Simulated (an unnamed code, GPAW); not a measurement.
# Energy-loss spectra of Sn2SO (model structure) at finite momentum

What would EELS show for Sn2SO (model structure) at finite q? The structure is a model built here, which may or may not match a known phase. It was built so: 1 of the 2 S atoms of the cell replaced by O in the Cmcm structure of SnS. The cell is first relaxed with the unnamed code.

Main program and level: GPAW 26.7.0; DFT, PBE, plane-wave PAW (GPAW data sets), scalar-relativistic, RPA, finite momentum transfer.

### Step 1. The structure

Symmetry: Amm2, No. 38, orthorhombic system. The conventional cell has a = 3.877 Å, b = 3.850 Å, c = 10.654 Å, α = 90.00°, β = 90.00°, γ = 90.00°. Nearest to Sn lie 1 O at 2.44 Å and 4 S at 2.75 Å. Nearest to Sn lie 1 S at 2.44 Å. Nearest to S lie 5 Sn at 2.44 to 2.75 Å. Nearest to O lie 1 Sn at 2.44 Å. 1 of the 2 S atoms of the cell replaced by O in the Cmcm structure of SnS. Farther neighbours and most contacts between anions are not listed.

### Step 2. Relaxation

Spectra hang on bond lengths, so the cell is first brought to its minimum.

This step: DFT, PBE, plane-wave PAW, default files, scalar-relativistic, relaxation (unnamed code).

Input file input.yaml:

```yaml
crystal:
  lattice:
    - [1.924825, -5.32714344, 0.0]
    - [1.924825, 5.32714344, 0.0]
    - [0.0, 0.0, 3.87656414]
  atoms:
    - { symbol: Sn, position: [0.12, 0.88, 0.75] }
    - { symbol: Sn, position: [0.88, 0.12, 0.25] }
    - { symbol: S, position: [0.651, 0.349, 0.25] }
    - { symbol: O, position: [0.349, 0.651, 0.75] }
kpoints:
  mp_grid: { grid: [6, 6, 6] }
scf:
  occupations: { method: fermi_dirac, width: 0.05 }
hamiltonian:
  xc: pbe
output:
  forces: true
  stress: true
relax:
  f_tol: 0.02
  max_steps: 50
  cell: {}
```

Launch:

```console
$ dft run input.yaml --threads 1 --pin off --max-ram 4096MiB --backend cpu --events-out ev --progress --plain --runs-dir out
```

Numbers of over 12 decimals in the logs are rounded to 6 here.

What it wrote:

```text
Engine: dft, aarch64-unknown-linux-gnu
Pseudopotentials: kind: paw
Pseudopotential: Sn, paw, valence charge 14, recommended cutoff 420 eV (normal), Sn.paw
Pseudopotential: S, paw, valence charge 6, recommended cutoff 420 eV (normal), S.paw
Pseudopotential: O, paw, valence charge 6, recommended cutoff 420 eV (normal), O.paw
Functional definition: PBE
  parameter kappa = 0.804
[...]
cell:  # Å, volume = 86.1262 Å³
    - [1.949419, -5.646324, -2.044575310644568e-17]
    - [1.949419, 5.646324, 2.044575310644568e-17]
    - [0, 1.487838166935879e-17, 3.912322]
  atoms:
    - { symbol: Sn, position: [0.143908, 0.856092, 0.750000] }
    - { symbol: Sn, position: [0.877547, 0.122453, 0.25] }
    - { symbol: S, position: [0.648450, 0.351550, 0.25] }
    - { symbol: O, position: [0.330094, 0.669906, 0.750000] }
[key lines of the parts left out:]
SCF converged after 6 iterations
Free energy (F): -13517.817385 eV
Fermi energy:    8.799027 eV
P = ⅓ Tr σ = 0.0170 GPa (0.170 kbar)
```

It took 86 s on 1 thread of Arm Neoverse V2, shared host; peak memory 0.38 GiB.

Step by step:

| step | energy less that of the first step (eV) | largest force component (eV/Å) | pressure (GPa) | volume (Å³) |
| --- | --- | --- | --- | --- |
| 1 | 0.0000 | 1.3004 | 1.49 | 79.50 |
| 2 | -0.3728 | 0.5572 | 1.08 | 83.18 |
| 3 | -0.0966 | 3.5878 | 3.34 | 86.35 |
| 4 | -0.4082 | 0.2047 | -1.14 | 86.69 |
| 5 | -0.4152 | 0.0528 | 0.06 | 85.60 |
| 6 | -0.4157 | 0.0058 | -0.02 | 85.54 |
| 7 | -0.4158 | 0.0031 | 0.00 | 85.51 |
| 8* | -0.4270 | 0.0058 | 0.17 | 85.51 |
| 9 | -0.4267 | 0.0043 | -0.01 | 86.01 |
| 10 | -0.4267 | 0.0029 | 0.01 | 86.13 |
| 11* | -0.4275 | 0.0032 | 0.02 | 86.13 |

Relaxation steps marked * repeat the geometry before them on a plane-wave basis chosen anew for their cell, so energy and pressure can jump there. Relaxation step 3 was tried and not accepted.

Forces are held to the 4 operations that the run works with; a distortion that breaks them can't arise in this run.

| conventional cell, symmetrised | before | after | change |
| --- | --- | --- | --- |
| a (Å) | 3.877 | 3.912 | +0.9 % |
| b (Å) | 3.850 | 3.899 | +1.3 % |
| c (Å) | 10.654 | 11.293 | +6.0 % |
| volume (Å³/atom) | 19.87 | 21.53 | +8.3 % |

The atoms that moved most (Å, as changes of fractional coordinates times the final cell):

| atom | dx | dy | dz | length |
| --- | --- | --- | --- | --- |
| Sn1 | 0.000 | -0.270 | 0.000 | 0.270 |
| O4 | 0.000 | 0.213 | 0.000 | 0.213 |
| S3 | 0.000 | 0.029 | 0.000 | 0.029 |
| Sn2 | 0.000 | 0.028 | 0.000 | 0.028 |

Final coordinates:

```xyz
4
Lattice="1.9494 -5.6463 0.0000 1.9494 5.6463 0.0000 0.0000 0.0000 3.9123" Properties=species:S:1:pos:R:3 pbc="T T T"
Sn    1.9494    4.0212    2.9342
Sn    1.9494   -4.2635    0.9781
S     1.9494   -1.6764    0.9781
O     1.9494    1.9187    2.9342
```

The relaxation ends with a largest force component of 0.0032 eV/Å and a pressure of 0.02 GPa.

### Step 3. Ground state

The self-consistent density comes first; it also tells whether there is a gap, which decides the occupations and the need for a Drude term.

This step: DFT, PBE, plane-wave PAW (GPAW data sets), scalar-relativistic, ground state (GPAW 26.7.0).

Input file gs.py:

```python
from ase import Atoms
from ase.dft.bandgap import bandgap
from gpaw import GPAW, PW, FermiDirac

atoms = Atoms(['Sn', 'Sn', 'S', 'O'],
              cell=[[1.94941907, -5.64632390, 0.00000000],
                    [1.94941907, 5.64632390, 0.00000000],
                    [0.00000000, 0.00000000, 3.91232150]],
              scaled_positions=[[0.14390811, 0.85609189, 0.75000000],
                                [0.87754745, 0.12245255, 0.25000000],
                                [0.64845033, 0.35154967, 0.25000000],
                                [0.33009411, 0.66990589, 0.75000000]],
              pbc=[True, True, True])
atoms.calc = GPAW(mode=PW(500), xc='PBE', kpts={'size': (6, 6, 6), 'gamma': True},
                  occupations=FermiDirac(0.05), maxiter=150, txt='gs.txt')
print('energy (eV)', atoms.get_potential_energy())
print('Fermi level (eV)', atoms.calc.get_fermi_level())
print('valence electrons', atoms.calc.get_number_of_electrons())
print('gap (eV)', bandgap(atoms.calc, output=None)[0])
print('direct gap (eV)', bandgap(atoms.calc, direct=True, output=None)[0])
atoms.calc.write('gs.gpw')
```

Launch:

```console
$ OMP_NUM_THREADS=1 python gs.py
```

What it wrote:

```text
__  _  _
 | _ |_)|_||  |
 |__||  | ||/\| - 26.7.0

Versions:
  Python: 3.12.14
  ASE:    3.29.0
  Numpy:  2.5.5
  Scipy:  1.18.1
  Libxc:  7.0.0

Input parameters:
  mode=PW(ecut=500.0),
  kpts=MonkhorstPack(size=(6, 6, 6), gamma=True),
  maxiter=150,
  occupations=Occupations(name='fermi-dirac', width=0.05, fixmagmom=False),
  xc=XC(name='PBE')

Diagonalizing LCAO Hamiltonian
Converting LCAO to pw mode

[...]
|         24 |        12.213 |     0.000 |
|         25 |        12.571 |     0.000 |

Gap: 0.144 eV
Transition (v -> c):
  (s=0, k=48, n=19, [0.50, 0.00, 0.00]) -> (s=0, k=63, n=20, [0.50, 0.33, 0.50])
Direct/indirect transitions are different
Direct gap: 0.636 eV
Transition at: (s=0, k=3, n=19, [0.00, 0.00, 0.50])

--- standard output ---
energy (eV) -19.353341
Fermi level (eV) 6.200910
valence electrons 40.0
gap (eV) 0.143932
direct gap (eV) 0.636154
[key lines of the parts left out:]
Converged in 10 steps
Free energy:     -19.354390
dipole moment: (0.000005, -4.119060, -1.319198)  # |e|*Ang
```

Numbers from this step:

```
energy       : -19.35 eV
Fermi energy : 6.201 eV
electrons    : 40
```

The gap, 0.14 eV, is so small that the occupations stay smeared.

### Step 4. Bands for the response

The response needs many more empty bands than the density does.

This step: DFT, PBE, plane-wave PAW (GPAW data sets), scalar-relativistic, bands at fixed density (GPAW 26.7.0).

Input file nscf.py:

```python
from ase.dft.bandgap import bandgap
from gpaw import GPAW, FermiDirac

calc = GPAW('gs.gpw').fixed_density(kpts={'size': (10, 10, 8), 'gamma': True}, nbands=67, convergence={'bands': 61},
                                    occupations=FermiDirac(0.05), txt='nscf.txt')
print('gap (eV)', bandgap(calc, output=None)[0])
print('direct gap (eV)', bandgap(calc, direct=True, output=None)[0])
print('top band over the Fermi level (eV)', min(calc.get_eigenvalues(kpt=k)[60] for k in range(len(calc.get_ibz_k_points()))) - calc.get_fermi_level())
calc.write('full.gpw', mode='all')
```

Launch:

```console
$ OMP_NUM_THREADS=1 python nscf.py
```

What it wrote:

```text
Diagonalizing LCAO Hamiltonian
Converting LCAO to pw mode
convergence criteria:
- Maximum integral of absolute [eigenst]ate change: 4e-08 eV^2 / valence electron
maximum number of iterations: 150

SCF iterations
|iter     |      energy | eigst |  dens |
|iter:   1||             | +3.49 |       |
|iter:   2||             | +2.25 |       |
|iter:   3||             | +1.14 |       |
[...]
|iter:  14||             | -6.71 |       |
|iter:  15||             | -7.13 |       |
|iter:  16||             | -7.41c|       |
SCF steps: 16
  __  _  _
 | _ |_)|_||  |
 |__||  | ||/\| - 26.7.0

Versions:
  Python: 3.12.14
  ASE:    3.29.0
  Numpy:  2.5.5
  Scipy:  1.18.1
  Libxc:  7.0.0

Input parameters:
  mode=PW(ecut=500.0),
  convergence={'bands': 61},
  gpts=array([32, 32, 21]),
  kpts=MonkhorstPack(size=(10, 10, 8), gamma=True),
  maxiter=150,
  nbands=67,
  occupations=Occupations(name='fermi-dirac', width=0.05, fixmagmom=False),
  parallel={},
  xc=XC(name='PBE')

--- standard output ---
gap (eV) 0.055760
direct gap (eV) 0.540445
top band over the Fermi level (eV) 27.229484
```

### Step 5. Loss at finite momentum

At finite momentum transfer the loss function −Im 1/ε shows plasmons and single-particle transitions.

This step: DFT, PBE, plane-wave PAW (GPAW data sets), scalar-relativistic, RPA, finite momentum transfer (GPAW 26.7.0).

Input file eels.py:

```python
import numpy as np
from gpaw.response.df import DielectricFunction

df = DielectricFunction('full.gpw', frequencies={'type': 'nonlinear', 'domega0': 0.03, 'omega2': 8},
                        ecut=30,
                        eta=0.05,
                        nbands=61,
                        txt='df.txt')
for i, q_c in enumerate([[0.0000000000, 0.0000000000, 0.1250000000], [0.0000000000, 0.0000000000, 0.2500000000], [0.0000000000, 0.0000000000, 0.5000000000]]):
    df.get_eels_spectrum(xc='RPA', q_c=np.array(q_c), filename=f'eels_{i}.csv')
```

Launch:

```console
$ OMP_NUM_THREADS=1 python eels.py
```

What it wrote:

```text
Using integrator: PointIntegrator
NonLinearFrequencyDescriptor(from 0.000 to 53.065 eV, 473 points)
Nonperiodic BCs:  [False False False]
Using integrator: PointIntegrator
NonLinearFrequencyDescriptor(from 0.000 to 53.065 eV, 473 points)
Nonperiodic BCs:  [False False False]
Using integrator: PointIntegrator

Calculating chi0 body with:
    Ground state adapter containing:
    Number of spins: 1
    Number of kpoints: 800
    Number of irreducible kpoints: 227
    Number of completely occupied states: 19
    Number of partially occupied states: 21

    Linear response parametrization:
    q_c: [0.0, 0.0, 0.125]
    Number of frequency points: 473
    Planewave cutoff: 30.0
    Number of bands: 61
    Number of planewaves: 33
    Broadening (eta): 0.05

Integrating chi0 body.

Symmetries of q_c:
    Direct symmetries (Uq -> q): 2
    Indirect symmetries (TUq -> q): 0
In total 2 allowed symmetries.

440 groups of equivalent kpoints. 45.000000% reduction.

Integral kind: spectral function
```

Numbers from this step:

```
centre of weight of the strongest loss peak in the window : 15.87 eV
```

The momentum lies along (0.00, 0.00, 1.00); shown as far as the bands summed reach, 27 eV; sum at mesh points, not converged in k. Loss function −Im 1/ε(q,E) against energy loss; read off at these points:

| energy loss (eV) | q = 0.20 Å⁻¹ | q = 0.40 Å⁻¹ | q = 0.80 Å⁻¹ |
| --- | --- | --- | --- |
| 0.0 | 0 | 0 | 0 |
| 1.0 | 0.00987 | 0.00437 | 9.5e-4 |
| 2.0 | 0.0530 | 0.0211 | 0.0138 |
| 3.0 | 0.0558 | 0.0481 | 0.0529 |
| 4.0 | 0.110 | 0.0826 | 0.0759 |
| 5.0 | 0.122 | 0.110 | 0.116 |
| 6.0 | 0.165 | 0.158 | 0.130 |
| 7.0 | 0.244 | 0.187 | 0.176 |
| 8.0 | 0.323 | 0.331 | 0.277 |
| 9.0 | 0.422 | 0.407 | 0.242 |
| 10.0 | 0.523 | 0.590 | 0.396 |
| 11.0 | 0.685 | 0.649 | 0.621 |
| 12.0 | 0.671 | 0.618 | 0.501 |
| 12.8 | 1.00 | 0.745 | 0.790 |
| 13.0 | 0.885 | 0.749 | 0.663 |
| 14.0 | 1.38 | 1.05 | 0.737 |
| 15.0 | 2.00 | 1.51 | 0.630 |
| 15.7 | 2.51 | 1.90 | 0.771 |
| 16.0 | 2.07 | 1.99 | 0.919 |
| 16.2 | 2.23 | 2.17 | 0.938 |
| 16.5 | 2.36 | 1.99 | 1.08 |
| 17.0 | 1.75 | 1.73 | 1.01 |
| 18.0 | 1.25 | 1.51 | 1.31 |
| 19.0 | 1.01 | 1.21 | 1.47 |
| 19.4 | 0.869 | 1.03 | 1.61 |
| 20.0 | 0.729 | 0.850 | 1.35 |
| 21.0 | 0.562 | 0.631 | 1.01 |
| 22.0 | 0.500 | 0.545 | 0.845 |
| 23.0 | 0.549 | 0.591 | 0.818 |
| 24.0 | 0.570 | 0.619 | 0.842 |
| 25.0 | 0.656 | 0.703 | 0.872 |
| 25.8 | 0.833 | 0.869 | 1.01 |
| 26.0 | 0.816 | 0.843 | 0.979 |
| 27.0 | 0.685 | 0.701 | 0.789 |

The most distinct maxima of the loss function −Im 1/ε(q,E) (q = 0.20 Å⁻¹) lie at 15.7, 16.5 and 25.8 eV, the highest at 15.7 eV.

### Step 6. Loss with ALDA

ALDA on top of RPA lets exchange and correlation respond too.

This step: DFT, PBE, plane-wave PAW (GPAW data sets), scalar-relativistic, linear-response TDDFT with the ALDA kernel, finite momentum transfer (GPAW 26.7.0).

Input file eels.py:

```python
import numpy as np
from gpaw.response.df import DielectricFunction

df = DielectricFunction('full.gpw', frequencies={'type': 'nonlinear', 'domega0': 0.03, 'omega2': 8},
                        ecut=30,
                        eta=0.05,
                        nbands=61,
                        txt='df.txt')
for i, q_c in enumerate([[0.0000000000, 0.0000000000, 0.2500000000], [0.0000000000, 0.0000000000, 0.5000000000]]):
    df.get_eels_spectrum(xc='ALDA', q_c=np.array(q_c), filename=f'eels_{i}.csv')
```

Launch:

```console
$ OMP_NUM_THREADS=1 python eels.py
```

What it wrote:

```text
Using integrator: PointIntegrator
NonLinearFrequencyDescriptor(from 0.000 to 53.065 eV, 473 points)
Nonperiodic BCs:  [False False False]
Using integrator: PointIntegrator
NonLinearFrequencyDescriptor(from 0.000 to 53.065 eV, 473 points)
Nonperiodic BCs:  [False False False]
Using integrator: PointIntegrator

Calculating chi0 body with:
    Ground state adapter containing:
    Number of spins: 1
    Number of kpoints: 800
    Number of irreducible kpoints: 227
    Number of completely occupied states: 19
    Number of partially occupied states: 21

    Linear response parametrization:
    q_c: [0.0, 0.0, 0.25]
    Number of frequency points: 473
    Planewave cutoff: 30.0
    Number of bands: 61
    Number of planewaves: 33
    Broadening (eta): 0.05

Integrating chi0 body.

Symmetries of q_c:
    Direct symmetries (Uq -> q): 2
    Indirect symmetries (TUq -> q): 0
In total 2 allowed symmetries.

440 groups of equivalent kpoints. 45.000000% reduction.

Integral kind: spectral function
```

This step gave:

* centre of weight of the strongest loss peak in the window: 16.51 eV

The momentum lies along (0.00, 0.00, 1.00); shown as far as the bands summed reach, 27 eV; sum at mesh points, not converged in k. Table of loss function −Im 1/ε(q,E) by energy loss; read off at these points:

| energy loss (eV) | q = 0.40 Å⁻¹ | q = 0.80 Å⁻¹ |
| --- | --- | --- |
| 0.00 | 0 | 0 |
| 0.50 | 0.00177 | 4.0e-4 |
| 1.00 | 0.00454 | 0.00105 |
| 1.50 | 0.0299 | 0.00535 |
| 2.00 | 0.0216 | 0.0152 |
| 2.50 | 0.0372 | 0.0299 |
| 3.00 | 0.0495 | 0.0585 |
| 3.50 | 0.0506 | 0.0520 |
| 4.00 | 0.0853 | 0.0855 |
| 4.50 | 0.131 | 0.0913 |
| 5.00 | 0.112 | 0.131 |
| 5.50 | 0.158 | 0.139 |
| 6.00 | 0.159 | 0.145 |
| 6.50 | 0.158 | 0.157 |
| 7.00 | 0.193 | 0.193 |
| 7.50 | 0.280 | 0.212 |
| 8.00 | 0.338 | 0.308 |
| 8.50 | 0.323 | 0.258 |
| 9.00 | 0.391 | 0.268 |
| 9.50 | 0.454 | 0.331 |
| 10.00 | 0.563 | 0.432 |
| 10.50 | 0.574 | 0.627 |
| 11.00 | 0.600 | 0.671 |
| 11.50 | 0.575 | 0.618 |
| 12.00 | 0.600 | 0.561 |
| 12.50 | 0.694 | 0.848 |
| 13.00 | 0.750 | 0.713 |
| 13.50 | 0.909 | 0.663 |
| 14.00 | 1.07 | 0.800 |
| 14.50 | 1.51 | 0.667 |
| 15.00 | 1.56 | 0.682 |
| 15.50 | 1.85 | 0.875 |
| 16.00 | 2.08 | 1.05 |
| 16.13 | 2.25 | 1.05 |
| 16.50 | 2.05 | 1.24 |
| 17.00 | 1.75 | 1.12 |
| 17.50 | 1.73 | 1.31 |
| 18.00 | 1.58 | 1.45 |
| 18.50 | 1.51 | 1.49 |
| 19.00 | 1.30 | 1.59 |
| 19.33 | 1.19 | 1.72 |
| 19.50 | 1.05 | 1.63 |
| 20.00 | 0.951 | 1.41 |
| 20.50 | 0.805 | 1.24 |
| 21.00 | 0.698 | 1.04 |
| 21.50 | 0.609 | 0.921 |
| 22.00 | 0.590 | 0.880 |
| 22.50 | 0.564 | 0.814 |
| 23.00 | 0.630 | 0.828 |
| 23.50 | 0.668 | 0.861 |
| 24.00 | 0.651 | 0.837 |
| 24.50 | 0.761 | 0.898 |
| 25.00 | 0.743 | 0.869 |
| 25.50 | 0.834 | 0.928 |
| 25.77 | 0.920 | 0.977 |
| 26.00 | 0.867 | 0.926 |
| 26.50 | 0.728 | 0.754 |
| 27.00 | 0.671 | 0.712 |

### Step 7. Outcome

- centre of weight of the strongest loss peak in the window (loss at finite momentum, q = 0.20 per Å): 15.9 eV
- centre of weight of the strongest loss peak in the window (loss with ALDA, q = 0.40 per Å): 16.5 eV

What this shows: At q = 0.20 Å⁻¹ the loss function has distinct maxima near 12.8 eV, 15.7 eV, 16.5 eV and 25.8 eV. Heights and fine structure depend on the k-mesh and the broadening typed. The window ends at 27 eV, and stronger loss can lie above it. 

[Machine, clock and banner lines and Python warnings are left out of the logs.]

[Logs are printed without paths, hosts, clocks, repeated set-up lines and the standing remarks that a program may print on its own settings, such as how far it seeks lower states.]

[Hosts, paths, dates, database ids (printed as entryN), source tags and the programs' standing remarks are cut or masked in the printed files.]
